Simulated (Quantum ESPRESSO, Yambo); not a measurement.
**FeS2 (Marcasite): G0W0 in Yambo against the screening cutoff**

Wanted: the cheapest screening cutoff that holds the gap of FeS2 (Marcasite).

Main program and level: Yambo 5.3.0; PBE and many-body steps on it, plane waves.

Most raw output is cut from this account.

**1. Starting point**

The structure is orthorhombic, space group Pnnm (No. 58). Conventional cell: a = 4.445 Å, b = 5.425 Å, c = 3.386 Å, α = 90.00°, β = 90.00°, γ = 90.00°. Nearest to Fe lie 6 S at 2.23 to 2.24 Å. S has 3 Fe at 2.23 to 2.24 Å and 1 S at 2.29 Å nearest. Farther neighbours and most contacts between anions are not listed.

As a file:

```cif
data_structure
_symmetry_space_group_name_H-M 'Pnnm'
_symmetry_Int_Tables_number 58
_cell_length_a 4.4446
_cell_length_b 5.4246
_cell_length_c 3.3864
_cell_angle_alpha 90.000
_cell_angle_beta 90.000
_cell_angle_gamma 90.000
_cell_volume 81.65
loop_
_atom_site_label
_atom_site_type_symbol
_atom_site_symmetry_multiplicity
_atom_site_Wyckoff_symbol
_atom_site_fract_x
_atom_site_fract_y
_atom_site_fract_z
_atom_site_occupancy
Fe1 Fe 2 a 0.00000 0.00000 0.00000 1
S1 S 4 g 0.20679 0.37484 0.00000 1
```

Geometry: measured (diffraction); atoms relaxed with PBE. The runs that relaxed it are not among those shown.

**2. 2 Ha**

This step: Yambo 5.3.0; G0W0 on PBE, plane waves, norm-conserving pseudopotentials.

G0W0 replaces the xc potential by the self-energy, built once from these orbitals. Only a window of levels is corrected, while the sums run over the empty bands that the input names.

gw7.in reads:

```
HF_and_locXC
gw0
dyson
ppa
em1d
rim_cut
RandQpts= 1000000
RandGvec= 1 RL
EXXRLvcs= 82 Ry
VXCRLvcs= 328 Ry
Chimod= "HARTREE"
% BndsRnXp
 1 | 114 |
%
NGsBlkXp= 4 Ry
% LongDrXp
 1 | 1 | 1 |
%
% GbndRnge
 1 | 114 |
%
DysSolver= "n"
ExtendOut
PPAPntXp= 27.21138 eV
% QPkrange
 8 | 8 | 27 | 30 |
 6 | 6 | 27 | 30 |
 1 | 1 | 27 | 30 |
%
```

Started as:

```console
OMP_NUM_THREADS=2 mpirun -n 2 yambo -F gw7.in -J gw7 -C gw7 > gw7.log
```

Wall time 84 s (2 MPI ranks of Arm Neoverse V1, shared host); peak memory 1.6 GiB; 5.1 min of CPU time.

This step gave:

```
G0W0 gap on the points computed              : 0.6559 eV
starting gap on the mesh                     : 0.8232 eV
k of the valence top                         : 0.25, 0, 0.25
k of the conduction bottom                   : 0, 0, 0
least direct G0W0 gap on the computed points : 0.8861 eV
Z at the valence top                         : 0.7292
Z at the conduction bottom                   : 0.7931
```

The gap on the mesh goes from 0.82 eV to 0.66 eV, a correction of −0.17 eV.

**3. 3 Ha**

gw8.in, as its differences from gw7.in of step 2:

```diff
@@ -14,3 +14,3 @@
 %
-NGsBlkXp= 4 Ry
+NGsBlkXp= 6 Ry
 % LongDrXp
```

Started as:

```console
OMP_NUM_THREADS=2 mpirun -n 2 yambo -F gw8.in -J gw8 -C gw8 > gw8.log
```

Elapsed: 97 s, on 2 MPI ranks; peak memory 1.6 GiB; 6 min of CPU time.

This step gave:

```yaml
g0w0_gap_on_the_points_computed: 0.5057 eV
starting_gap_on_the_mesh: 0.8232 eV
k_of_the_valence_top: 0.25, 0, 0.25
k_of_the_conduction_bottom: 0, 0, 0
least_direct_g0w0_gap_on_the_computed_points: 0.8105 eV
z_at_the_valence_top: 0.7222
z_at_the_conduction_bottom: 0.7884
```

Against the run before, the gap moves by −0.150 eV.

**4. 6 Ha**

gw9.in, as its differences from gw8.in of step 3:

```diff
@@ -14,3 +14,3 @@
 %
-NGsBlkXp= 6 Ry
+NGsBlkXp= 12 Ry
 % LongDrXp
```

Started as:

```console
OMP_NUM_THREADS=2 mpirun -n 2 yambo -F gw9.in -J gw9 -C gw9 > gw9.log
```

Run time: 3.7 min. Hardware: 2 MPI ranks; peak memory 1.6 GiB.

Numbers from this step:

| Quantity | Value |
| --- | --- |
| G0W0 gap on the points computed | 0.3373 eV |
| starting gap on the mesh | 0.8232 eV |
| k of the valence top | 0.25, 0, 0.25 |
| k of the conduction bottom | 0, 0, 0 |
| least direct G0W0 gap on the computed points | 0.6857 eV |

Against the run before, the gap moves by −0.168 eV.

**5. 7.5 Ha**

gw10.in, as its differences from gw9.in of step 4:

```diff
@@ -14,3 +14,3 @@
 %
-NGsBlkXp= 12 Ry
+NGsBlkXp= 15 Ry
 % LongDrXp
```

Started as:

```console
OMP_NUM_THREADS=2 mpirun -n 2 yambo -F gw10.in -J gw10 -C gw10 > gw10.log
```

Elapsed: 6.3 min, on 2 MPI ranks; peak memory 1.6 GiB; 25 min of CPU time.

Numbers from this step:

- G0W0 gap on the points computed: 0.2990 eV
- starting gap on the mesh: 0.8232 eV
- k of the valence top: 0.25, 0, 0.25
- k of the conduction bottom: 0, 0, 0
- least direct G0W0 gap on the computed points: 0.6443 eV

Against the run before, the gap moves by −0.038 eV.

**6. 9.5 Ha**

gw11.in, as its differences from gw10.in of step 5:

```diff
@@ -14,3 +14,3 @@
 %
-NGsBlkXp= 15 Ry
+NGsBlkXp= 19 Ry
 % LongDrXp
```

Started as:

```console
OMP_NUM_THREADS=2 mpirun -n 2 yambo -F gw11.in -J gw11 -C gw11 > gw11.log
```

Wall time 13 min (2 MPI ranks); peak memory 1.7 GiB; 51 min of CPU time.

This step gave:

- G0W0 gap on the points computed: 0.2703 eV
- starting gap on the mesh: 0.8232 eV
- k of the valence top: 0.25, 0, 0.25
- k of the conduction bottom: 0, 0, 0
- least direct G0W0 gap on the computed points: 0.6113 eV

Against the run before, the gap moves by −0.029 eV.

**7. The runs together**

Times are wall times on 2 MPI ranks of Arm Neoverse V1, shared host, good to a factor of about two.

```
   run   mesh  bands  screening cutoff (eV)  DFT gap (eV)  gap on the mesh (eV)  direct (eV)     time
  2 Ha  4×2×4    114                   54.4         0.823                 0.656        0.886     84 s
  3 Ha  4×2×4    114                   81.6         0.823                 0.506        0.811     97 s
  6 Ha  4×2×4    114                  163.3         0.823                 0.337        0.686  3.7 min
7.5 Ha  4×2×4    114                  204.1         0.823                 0.299        0.644  6.3 min
9.5 Ha  4×2×4    114                  258.5         0.823                 0.270        0.611   13 min
```

**8. Results**

```
2 Ha         : 0.656 eV
3 Ha         : 0.506 eV
6 Ha         : 0.337 eV
7.5 Ha       : 0.299 eV
9.5 Ha       : 0.270 eV
known limits : not at the basis limit; no spin polarisation; d states lean on the start; coarse k mesh
```

What this shows: The setting moved: screening cutoff. From 2 Ha to 9.5 Ha the gap moves by −0.39 eV, for 9.3 times the time. The last step still moves it by −0.029 eV. Bands and screening cutoff are coupled, so a series along one setting does not show full convergence. Bands and cutoff are finite, so the gap is not at the basis limit. The miss can reach some tenths of an eV and take either sign; the mesh is an error of its own. In the G0W0 runs levels were corrected at 3 k points alone, so a gap called «on the mesh» is the least over those, and an edge elsewhere would be missed. The 4×2×4 mesh is coarse for this cell, which bears on the long-range parts of exchange and screening. The runs have no spin polarisation. For a closed low-spin shell that is the natural state; where a d or f shell is open it is a constraint, and the gap is then not the crystal's own. With d states at the gap, one-shot GW leans hard on its start.

[Paths, hosts, dates, memory and timing lines, banners, echoed tables and standing remarks are left out of the program output.]

[Logs are printed without paths, hosts, clocks, repeated set-up lines and the standing remarks that a program may print on its own settings, such as how far it seeks lower states.]

[Runs of the session that timed out or met a known fault of the program may be left out.]

[Hosts, paths, dates, database ids (printed as entryN), source tags and the programs' standing remarks are cut or masked in the printed files.]

[This study's Quantum ESPRESSO runs used version 7.5.]
